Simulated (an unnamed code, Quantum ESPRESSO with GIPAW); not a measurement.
# YSF: working out the 33S quadrupolar coupling

A plane-wave PAW calculation (PBEsol, the unnamed code) gives this electric field gradient, in 10²¹ V/m² and Cartesian axes, at one S site of YSF (atom 3; bound to Y5; site symmetry 4mm):

```
      1.3633        0.0000        0.0000
      0.0000        1.3633        0.0000
      0.0000        0.0000       -2.7266
```

33S has spin 3/2, Q = -0.0694 barn and |γ|/2π = 3.2717 MHz/T. The cell is the P4/nmm form of a database entry, atoms relaxed, static and at 0 K. The PAW files were made for PBE.

**Task.** Find C_Q, η_Q and ν_Q, and the shift and width of the central transition under fast MAS at 11.7 T and 18.8 T.

1. The tensor is symmetric and traceless. Its eigenvalues, ordered by size, are V_xx = 1.3633, V_yy = 1.3633 and V_zz = -2.7266.

2. η_Q = (V_xx − V_yy)/V_zz = 0.000.

3. C_Q = eQV_zz/h. One unit of 10²¹ V/m² with one barn gives 24.18 MHz, so C_Q = 24.18 × −0.0694 × −2.7266 = 4.575 MHz. A spectrum shows its size, not its sign.

4. ν_Q = 3C_Q/[2I(2I−1)] = 2.288 MHz in size, and P_Q = |C_Q|√(1 + η²/3) = 4.575 MHz.

5. The resonances lie at ν0 = 38.28 and 61.51 MHz, so ν_Q/ν0 is 0.060 at most and second order holds. The centre of gravity moves by δ_Q = −(3/40)(P_Q/ν0)² F × 10⁶ ppm, with F = [I(I+1) − 3/4]/[I²(2I−1)²] = 0.3333: -357 ppm at 11.7 T and -138 ppm at 18.8 T.

6. Summing the second-order term over orientations gives a full width of 765 ppm (29 kHz) and 296 ppm (18 kHz). In ppm both fall as 1/B²: (11.7/18.8)² = 0.387. The spinning rate must pass the static width for this shape to show cleanly.

Measured cost: 4.1 s on 4 threads of Arm Neoverse V1, shared host (unnamed code, SCF and fields at the nuclei, PBEsol, YSF, 6 atoms, k-mesh 9×9×5, cutoff 420 eV).

[Banner, clock, file and message-heading lines were taken out of the pw.x and gipaw.x logs.]

[Logs are printed without paths, hosts, clocks, repeated set-up lines and the standing remarks that a program may print on its own settings, such as how far it seeks lower states.]

[Hosts, paths, dates, database ids (printed as entryN), source tags and the programs' standing remarks are cut or masked in the printed files.]

[This study's Quantum ESPRESSO runs used a patched development version (8.0dev).]
